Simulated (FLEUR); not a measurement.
**How the functional moves the magnetism of NaFeAs**

Two starts of NaFeAs are run at each set of the functional. What moves?

Main program and level: FLEUR MaX-R8.1; several functionals; all-electron FLAPW, Dirac cores, scalar-relativistic bands.

### Step 1. Set-up

It takes space group P4/nmm (No. 129, tetragonal). The conventional cell has a = 3.877 Å, b = 3.877 Å, c = 7.322 Å, α = 90.00°, β = 90.00°, γ = 90.00°. Nearest to Na lie 5 As at 2.94 to 3.14 Å and 4 Fe at 3.26 Å. Fe has 4 As at 2.49 Å and 4 Fe at 2.74 Å and 4 Na at 3.26 Å nearest. Nearest to As lie 4 Fe at 2.49 Å and 5 Na at 2.94 to 3.14 Å. Farther neighbours are not listed.

As a file:

```cif
data_structure
_symmetry_space_group_name_H-M 'P 1'
_symmetry_Int_Tables_number 1
_cell_length_a 3.8768
_cell_length_b 3.8768
_cell_length_c 7.3222
_cell_angle_alpha 90.000
_cell_angle_beta 90.000
_cell_angle_gamma 90.000
_cell_volume 110.05
loop_
_atom_site_label
_atom_site_type_symbol
_atom_site_fract_x
_atom_site_fract_y
_atom_site_fract_z
_atom_site_occupancy
Na1 Na 0.00000 0.50000 0.35718 1
Na2 Na 0.50000 0.00000 0.64282 1
Fe3 Fe 0.00000 0.00000 0.00000 1
Fe4 Fe 0.50000 0.50000 0.00000 1
As5 As 0.50000 0.00000 0.21372 1
As6 As 0.00000 0.50000 0.78628 1
```

The cell comes from a database of computed structures and need not be the stable phase.

### Step 2. Set 1 (LDA (VWN)), start ferro ++

Each set takes another functional on the same cell and mesh.

inpgen writes inp.xml from crystal.txt; cutoffs, mixing, functional, smearing and local orbitals are then set in the file. The k list default-1 (kpts.xml, not shown) is a Γ-centred 8×8×4 mesh; where the ranks do not divide the number of points, some are split in two of half the weight.

File inp.xml:

```
<?xml version="1.0" encoding="UTF-8" standalone="no"?>
<fleurInput fleurInputVersion="0.39">
   <comment>
      NaFeAs
   </comment>
   <calculationSetup>
      <cutoffs Kmax="3.6" Gmax="10.8" GmaxXC="10.8" numbands="0"/>
      <scfLoop itmax="90" minDistance="0.00002" maxIterBroyd="15" imix="Anderson" alpha="0.05" precondParam="0.0" spinf="2.0" sdNocoIR="T"/>
      <coreElectrons ctail="T" frcor="F" kcrel="0" coretail_lmax="0"/>
      <xcFunctional name="vwn" relativisticCorrections="F"/>
      <magnetism jspins="2"/>
      <soc l_soc="F" theta="0.0" phi="0.0" spav="F"/>
      <expertModes spex="0" secvar="F"/>
      <geometryOptimization l_f="F" forcealpha="1.0" forcemix="BFGS" epsdisp="0.00001" epsforce="0.00001"/>
      <ldaU l_linMix="F" mixParam="0.05" spinf="1.0"/>
   </calculationSetup>
   <cell>
      <bzIntegration valenceElectrons="80.0" mode="hist" fermiSmearingEnergy="0.00110248">
         <kPointListSelection listName="default-1"/>
         <xi:include xmlns:xi="http://www.w3.org/2001/XInclude" href="kpts.xml"> </xi:include>
      </bzIntegration>
      <xi:include xmlns:xi="http://www.w3.org/2001/XInclude" href="sym.xml"> </xi:include>
      <bulkLattice scale="1.0">
         <bravaisMatrix>
            <row-1>    7.3260292394899773     0.0000000000000000     0.0000000000000000</row-1>
            <row-2>    0.0000000000000000     7.3260292394899773     0.0000000000000000</row-2>
            <row-3>    0.0000000000000000     0.0000000000000000    13.8368888134948911</row-3>
         </bravaisMatrix>
      </bulkLattice>
   </cell>
   <atomSpecies>
      <species name="Sodium (Na)" element="Na" atomicNumber="11">
         <mtSphere radius="2.8" gridPoints="925" logIncrement="0.012"/>
         <atomicCutoffs lmax="10" lnonsphr="8"/>
         <electronConfig flipSpins="F">
            <coreConfig>(1s1/2)</coreConfig>
            <valenceConfig>(2s1/2) (2p1/2) (2p3/2) (3s1/2)</valenceConfig>
            <stateOccupation state="(3s1/2)" spinUp="0.500000" spinDown="0.500000"/>
         </electronConfig>
         <energyParameters s="3" p="3" d="3" f="4"/>
         <lo type="SCLO" l="0" n="2" eDeriv="0"/>
         <lo type="SCLO" l="1" n="2" eDeriv="0"/>
      </species>
      <species name="Iron (Fe) 2.801" element="Fe" atomicNumber="26">
         <mtSphere radius="2.3" gridPoints="761" logIncrement="0.016"/>
         <atomicCutoffs lmax="8" lnonsphr="6"/>
         <electronConfig flipSpins="F">
            <coreConfig>(1s1/2) (2s1/2) (2p1/2) (2p3/2)</coreConfig>
            <valenceConfig>(3s1/2) (3p1/2) (3p3/2) (4s1/2) (3d3/2) (3d5/2)</valenceConfig>
            <stateOccupation state="(3d3/2)" spinUp="1.4005" spinDown="0.9995"/>
            <stateOccupation state="(3d5/2)" spinUp="3.0" spinDown="0.6"/>
         </electronConfig>
         <energyParameters s="4" p="4" d="3" f="4"/>
         <lo type="SCLO" l="0" n="3" eDeriv="0"/>
         <lo type="SCLO" l="1" n="3" eDeriv="0"/>
      </species>
      <species name="Arsenic (As)" element="As" atomicNumber="33">
         <mtSphere radius="2.3" gridPoints="761" logIncrement="0.016"/>
         <atomicCutoffs lmax="8" lnonsphr="6"/>
         <electronConfig flipSpins="F">
            <coreConfig>(1s1/2) (2s1/2) (2p1/2) (2p3/2) (3s1/2) (3p1/2) (3p3/2)</coreConfig>
            <valenceConfig>(4s1/2) (3d3/2) (3d5/2) (4p1/2) (4p3/2)</valenceConfig>
            <stateOccupation state="(4p1/2)" spinUp="0.500000" spinDown="0.500000"/>
            <stateOccupation state="(4p3/2)" spinUp="1.000000" spinDown="1.000000"/>
         </electronConfig>
         <energyParameters s="4" p="4" d="3" f="4"/>
      </species>
   </atomSpecies>
   <atomGroups>
      <atomGroup species="Sodium (Na)">
         <relPos label="                   1">-1.000/4.000 1.000/4.000 .3571843000</relPos>
         <relPos label="                   2">1.000/4.000 -1.000/4.000 -.3571843000</relPos>
         <force calculate="T" relaxXYZ="TTT"/>
      </atomGroup>
      <atomGroup species="Iron (Fe) 2.801">
         <relPos label="                   3">-1.000/4.000 -1.000/4.000 .0000000000</relPos>
         <relPos label="                   4">1.000/4.000 1.000/4.000 .0000000000</relPos>
         <force calculate="T" relaxXYZ="TTT"/>
      </atomGroup>
      <atomGroup species="Arsenic (As)">
         <relPos label="                   5">1.000/4.000 -1.000/4.000 .2137191700</relPos>
         <relPos label="                   6">-1.000/4.000 1.000/4.000 -.2137191700</relPos>
         <force calculate="T" relaxXYZ="TTT"/>
      </atomGroup>
   </atomGroups>
   <output dos="F" band="F" slice="F">
      <bandDOS minEnergy="-.5*Htr" maxEnergy="0.5*Htr" sigma="0.015" storeEVData="T"/>
      <plotting iplot="0" polar="F">
         <plot TwoD="T" vec1="  1.0  0.0  0.0" vec2="  0.0  1.0  0.0" vec3="  0.0  0.0  1.0" zero="  0.0  0.0  0.0" file="plot"/>
      </plotting>
      <moessbauerParams electricFieldGradient="F" isomerShift="F" coreHyperfine="F" valenceHyperfine="F"/>
   </output>
</fleurInput>
```

File crystal.txt:

```
NaFeAs
&input film=F cartesian=F /
3.87676772000  0.00000000000  0.00000000000
0.00000000000  3.87676772000  0.00000000000
0.00000000000  0.00000000000  7.32216623000
1.8897261246
1.0 1.0 1.0

6
11 0.00000000000  0.50000000000  0.35718430000
11 0.50000000000  0.00000000000  0.64281570000
26 0.00000000000  0.00000000000  0.00000000000 : 2.801
26 0.50000000000  0.50000000000  0.00000000000 : 2.801
33 0.50000000000  0.00000000000  0.21371917000
33 0.00000000000  0.50000000000  0.78628083000

&kpt div1=8 div2=8 div3=4 gamma=T /
```

Run with:

```bash
OMP_NUM_THREADS=1 inpgen -f crystal.txt > inpgen.log  # inp.xml is then edited as shown
OMP_NUM_THREADS=1 mpirun -n 4 fleur_MPI > fleur.log
```

The log of the run:

```text
Welcome to FLEUR        (www.flapw.de)
      MaX-Release 8.1          (www.max-centre.eu)

 ========== k-point set info ==========
 Selected k-point list: default-1
 k-point list type: mesh
 0 x 0 x 0
 Number of k points: 48

 ------------Calculation Setup---------------------------
 Number of MPI-tasks      :            4
 Number of PE/node        :            4
 Number of OMP-threads    :            1
 k-points in parallel     :            4
 pe's per k-point         :            1
 No of k-point loops      :           12
 Eigenvalue solver        :       lapack
 Number of basis functions:          638
 Approximate size of matrices (H+S) per k-point:         0.006 GB
 --------------------------------------------------------
 Iteration:     1   Distance:      20.55231584 me/bohr^3
 Iteration:     2   Distance:       9.32500887 me/bohr^3
 Iteration:     3   Distance:       6.13480307 me/bohr^3
 Iteration:     4   Distance:       5.43743029 me/bohr^3
 Iteration:     5   Distance:       3.16104637 me/bohr^3
 Iteration:     6   Distance:       2.59338271 me/bohr^3
 Iteration:     7   Distance:       2.36630156 me/bohr^3
 Iteration:     8   Distance:       0.81587088 me/bohr^3
 Iteration:     9   Distance:       0.57748089 me/bohr^3
 Iteration:    10   Distance:       0.31149981 me/bohr^3
 Iteration:    11   Distance:       0.39716052 me/bohr^3
 Iteration:    12   Distance:       0.19780938 me/bohr^3
 Iteration:    13   Distance:       0.16205587 me/bohr^3
 Iteration:    14   Distance:       0.08008636 me/bohr^3
 Iteration:    15   Distance:       0.04681283 me/bohr^3
 Iteration:    16   Distance:       0.04193679 me/bohr^3
 Iteration:    17   Distance:       0.03347351 me/bohr^3
 Iteration:    18   Distance:       0.01068335 me/bohr^3
 Iteration:    19   Distance:       0.00518022 me/bohr^3
 Iteration:    20   Distance:       0.01104322 me/bohr^3
 Iteration:    21   Distance:       0.00585042 me/bohr^3
 Iteration:    22   Distance:       0.00158409 me/bohr^3
 Iteration:    23   Distance:       0.00085423 me/bohr^3
 Iteration:    24   Distance:       0.00021303 me/bohr^3
 Iteration:    25   Distance:       0.00006201 me/bohr^3
 Iteration:    26   Distance:       0.00007418 me/bohr^3
 Iteration:    27   Distance:       0.00003359 me/bohr^3
 Iteration:    28   Distance:       0.00000329 me/bohr^3

 ********************************************************************
 Run finished successfully
 Stop message:
   all done
 ********************************************************************

--- out.xml (last complete iteration) ---
<iteration numberForCurrentRun="   28" overallNumber="   28">
         [... left out ...]
         <bandgap value="0.0000000000" units="eV"/>
         <sumValenceSingleParticleEnergies value="-68.9222497858" units="Htr"/>
         <FermiEnergy value="0.1889788965" units="Htr"/>
         <valenceDensity>
            <mtCharges spin="1">
               <mtCharge atomType="1" total="4.2600154" s="1.1029005" p="3.1014170" d="0.0446723" f="0.0087040"/>
               <mtCharge atomType="2" total="8.5822959" s="1.1667286" p="3.1634827" d="4.2420775" f="0.0080629"/>
               <mtCharge atomType="3" total="6.6183720" s="0.6855956" p="0.9197292" d="5.0030866" f="0.0076459"/>
            </mtCharges>
            <mtCharges spin="2">
               <mtCharge atomType="1" total="4.2431749" s="1.0926235" p="3.0968568" d="0.0427692" f="0.0086362"/>
               <mtCharge atomType="2" total="6.2147576" s="1.1495142" p="3.1458252" d="1.9098319" f="0.0078853"/>
               <mtCharge atomType="3" total="6.6668124" s="0.6803697" p="0.9799781" d="4.9998010" f="0.0053557"/>
            </mtCharges>
            <spinDependentCharge spin="1" total="42.3933195" interstitial="3.4719531" mtSpheres="38.9213664"/>
            <spinDependentCharge spin="2" total="37.6066805" interstitial="3.3571907" mtSpheres="34.2494898"/>
            <totalCharge value="80.0000000000"/>
         </valenceDensity>
         [... left out ...]
         <magneticMomentsInMTSpheres units="muBohr">
            <globalMagMoment atomType="1" vec="0.00000   0.00000   0.01684"/>
            <localMagMoment atomType="1" vec="0.00000   0.00000   0.01684"/>
            <globalMagMoment atomType="2" vec="0.00000   0.00000   2.36754"/>
            <localMagMoment atomType="2" vec="0.00000   0.00000   2.36754"/>
            <globalMagMoment atomType="3" vec="0.00000   0.00000  -0.04844"/>
            <localMagMoment atomType="3" vec="0.00000   0.00000  -0.04844"/>
         </magneticMomentsInMTSpheres>
         [... left out ...]
         <totalEnergy value="    -7380.7913623336" units="Htr">
            <sumOfEigenvalues value="    -4248.2789891825">
               <coreElectrons value="-4179.3567393967"/>
               <valenceElectrons value="-68.9222497858"/>
            </sumOfEigenvalues>
            <densityCoulombPotentialIntegral value="-11369.6883275728"/>
            <densityEffectivePotentialIntegral value="-11761.8721979205"/>
            <chargeDenXCDenIntegral value="-296.2536334227"/>
            <FockExchangeEnergyValence value="0.0000000000"/>
            <FockExchangeEnergyCore value="0.0000000000"/>
         [... left out ...]
            <tkbTimesEntropy value="0.0003451326"/>
            <freeEnergy value="-7380.7917074661"/>
            <extrapolationTo0K value="-7380.7915348998"/>
         </totalEnergy>
         <densityConvergence units="me/bohr^3">
            <chargeDensity spin="1" distance="0.0000020476"/>
            <chargeDensity spin="2" distance="0.0000021610"/>
            <overallChargeDensity distance="0.0000032935"/>
            <spinDensity distance="0.0000026226"/>
         </densityConvergence>
      </iteration>
```

Elapsed: 3.5 min, on 4 MPI ranks of Arm Neoverse N1, shared host; peak memory 0.36 GiB.

Spin moment in the muffin-tin sphere by atom:

```
atom  spin moment in the muffin-tin sphere (μB)
 Na1                                       0.02
 Na2                                       0.02
 Fe3                                       2.37
 Fe4                                       2.37
 As5                                      -0.05
 As6                                      -0.05
```

Numbers from this step:

```yaml
free_energy: -200841.5740 eV
program_s_band_gap_on_this_mesh_in_a_metal_only_a_level_spacing: 0 eV
magnetization: 4.787 μB
final_state: ferromagnetic
```

After 28 cycles the largest moment stands at 2.37 μB.

### Step 3. Set 1 (LDA (VWN)), start antiferro +-

The second start gives the energy difference between the two end states, the quantity that is followed from set to set.

inp.xml, as its differences from that of step 2:

```diff
@@ -56,2 +56,15 @@
       </species>
+      <species name="Iron (Fe) -2.801" element="Fe" atomicNumber="26">
+         <mtSphere radius="2.3" gridPoints="761" logIncrement="0.016"/>
+         <atomicCutoffs lmax="8" lnonsphr="6"/>
+         <electronConfig flipSpins="F">
+            <coreConfig>(1s1/2) (2s1/2) (2p1/2) (2p3/2)</coreConfig>
+            <valenceConfig>(3s1/2) (3p1/2) (3p3/2) (4s1/2) (3d3/2) (3d5/2)</valenceConfig>
+            <stateOccupation state="(3d3/2)" spinUp="0.9995" spinDown="1.4005"/>
+            <stateOccupation state="(3d5/2)" spinUp="0.6" spinDown="3.0"/>
+         </electronConfig>
+         <energyParameters s="4" p="4" d="3" f="4"/>
+         <lo type="SCLO" l="0" n="3" eDeriv="0"/>
+         <lo type="SCLO" l="1" n="3" eDeriv="0"/>
+      </species>
       <species name="Arsenic (As)" element="As" atomicNumber="33">
@@ -70,4 +83,4 @@
       <atomGroup species="Sodium (Na)">
-         <relPos label="                   1">-1.000/4.000 1.000/4.000 .3571843000</relPos>
-         <relPos label="                   2">1.000/4.000 -1.000/4.000 -.3571843000</relPos>
+         <relPos label="                   1">.0000000000 1.000/2.000 .3571843000</relPos>
+         <relPos label="                   2">1.000/2.000 .0000000000 -.3571843000</relPos>
          <force calculate="T" relaxXYZ="TTT"/>
@@ -75,4 +88,7 @@
       <atomGroup species="Iron (Fe) 2.801">
-         <relPos label="                   3">-1.000/4.000 -1.000/4.000 .0000000000</relPos>
-         <relPos label="                   4">1.000/4.000 1.000/4.000 .0000000000</relPos>
+         <relPos label="                   3">.0000000000 .0000000000 .0000000000</relPos>
+         <force calculate="T" relaxXYZ="TTT"/>
+      </atomGroup>
+      <atomGroup species="Iron (Fe) -2.801">
+         <relPos label="                   4">1.000/2.000 1.000/2.000 .0000000000</relPos>
          <force calculate="T" relaxXYZ="TTT"/>
@@ -80,4 +96,4 @@
       <atomGroup species="Arsenic (As)">
-         <relPos label="                   5">1.000/4.000 -1.000/4.000 .2137191700</relPos>
-         <relPos label="                   6">-1.000/4.000 1.000/4.000 -.2137191700</relPos>
+         <relPos label="                   5">1.000/2.000 .0000000000 .2137191700</relPos>
+         <relPos label="                   6">.0000000000 1.000/2.000 -.2137191700</relPos>
          <force calculate="T" relaxXYZ="TTT"/>
```

crystal.txt, as its differences from that of step 2:

```diff
@@ -12,3 +12,3 @@
 26 0.00000000000  0.00000000000  0.00000000000 : 2.801
-26 0.50000000000  0.50000000000  0.00000000000 : 2.801
+26 0.50000000000  0.50000000000  0.00000000000 : -2.801
 33 0.50000000000  0.00000000000  0.21371917000
```

The log of the run:

```text
[banner, memory and clock lines left out]
Welcome to FLEUR        (www.flapw.de)
      MaX-Release 8.1          (www.max-centre.eu)

 ========== k-point set info ==========
 Selected k-point list: default-1
 k-point list type: mesh
 0 x 0 x 0
 Number of k points: 48

 [... set-up left out ...]
 Iteration:     1   Distance:      20.10273714 me/bohr^3
 Iteration:     2   Distance:      10.69353266 me/bohr^3
 Iteration:     3   Distance:       7.07231525 me/bohr^3
 Iteration:     4   Distance:       6.41731479 me/bohr^3
 Iteration:     5   Distance:       3.89712821 me/bohr^3
 Iteration:     6   Distance:       3.86600721 me/bohr^3
 Iteration:     7   Distance:       2.19070036 me/bohr^3
 Iteration:     8   Distance:       2.10590904 me/bohr^3
[... lines left out ...]
[... 13 iterations left out ...]
[... lines left out ...]
 Iteration:    28   Distance:       0.00011075 me/bohr^3
 Iteration:    29   Distance:       0.00006927 me/bohr^3
 Iteration:    30   Distance:       0.00005298 me/bohr^3
 Iteration:    31   Distance:       0.00003702 me/bohr^3
 Iteration:    32   Distance:       0.00003489 me/bohr^3
 Iteration:    33   Distance:       0.00000977 me/bohr^3

 ********************************************************************
 Run finished successfully
 Stop message:
   all done
 ********************************************************************

--- out.xml (last complete iteration) ---
<iteration numberForCurrentRun="   33" overallNumber="   33">
         [... left out ...]
         <bandgap value="0.0017979146" units="eV"/>
         <sumValenceSingleParticleEnergies value="-68.6495397955" units="Htr"/>
         <FermiEnergy value="0.1960327699" units="Htr"/>
         [... left out ...]
         <magneticMomentsInMTSpheres units="muBohr">
            <globalMagMoment atomType="1" vec="0.00000   0.00000   0.00000"/>
            <globalMagMoment atomType="2" vec="0.00000   0.00000   2.11270"/>
            <globalMagMoment atomType="3" vec="0.00000   0.00000  -2.11270"/>
            <globalMagMoment atomType="4" vec="0.00000   0.00000   0.00000"/>
         </magneticMomentsInMTSpheres>
         [... left out ...]
         <totalEnergy value="    -7380.7960028614" units="Htr">
            <sumOfEigenvalues value="    -4247.7654909895">
               <coreElectrons value="-4179.1159511940"/>
               <valenceElectrons value="-68.6495397955"/>
            </sumOfEigenvalues>
         [... left out ...]
            <freeEnergy value="-7380.7966518780"/>
            <extrapolationTo0K value="-7380.7963273697"/>
         </totalEnergy>
         <densityConvergence units="me/bohr^3">
            <chargeDensity spin="1" distance="0.0000068693"/>
            <chargeDensity spin="2" distance="0.0000068898"/>
            <overallChargeDensity distance="0.0000096863"/>
            <spinDensity distance="0.0000097719"/>
         </densityConvergence>
      </iteration>
```

Elapsed: 9.6 min, on 4 MPI ranks; peak memory 0.49 GiB.

Spin moment in the muffin-tin sphere by atom:

```
atom  spin moment in the muffin-tin sphere (μB)
 Na1                                       0.00
 Na2                                       0.00
 Fe3                                       2.11
 Fe4                                      -2.11
 As5                                       0.00
 As6                                       0.00
```

Numbers from this step:

```yaml
free_energy: -200841.7085 eV
program_s_band_gap_on_this_mesh_in_a_metal_only_a_level_spacing: 0.001798 eV
magnetization: 0 μB
final_state: antiferromagnetic
```

This start lies -67.3 meV a seeded atom from the first; its largest moment is 2.11 μB.

(Part 1 of 4 ends here.)

[Logs and program files are shortened in this print: banners, set-up blocks, solver, clock and traceback lines can be left out without a mark of their own.]

[Logs are printed without paths, hosts, clocks, repeated set-up lines and the standing remarks that a program may print on its own settings, such as how far it seeks lower states.]

[Hosts, paths, dates, database ids (printed as entryN), source tags and the programs' standing remarks are cut or masked in the printed files.]

[Where a cell is said to come from a database of computed structures, the database is the Materials Project.]
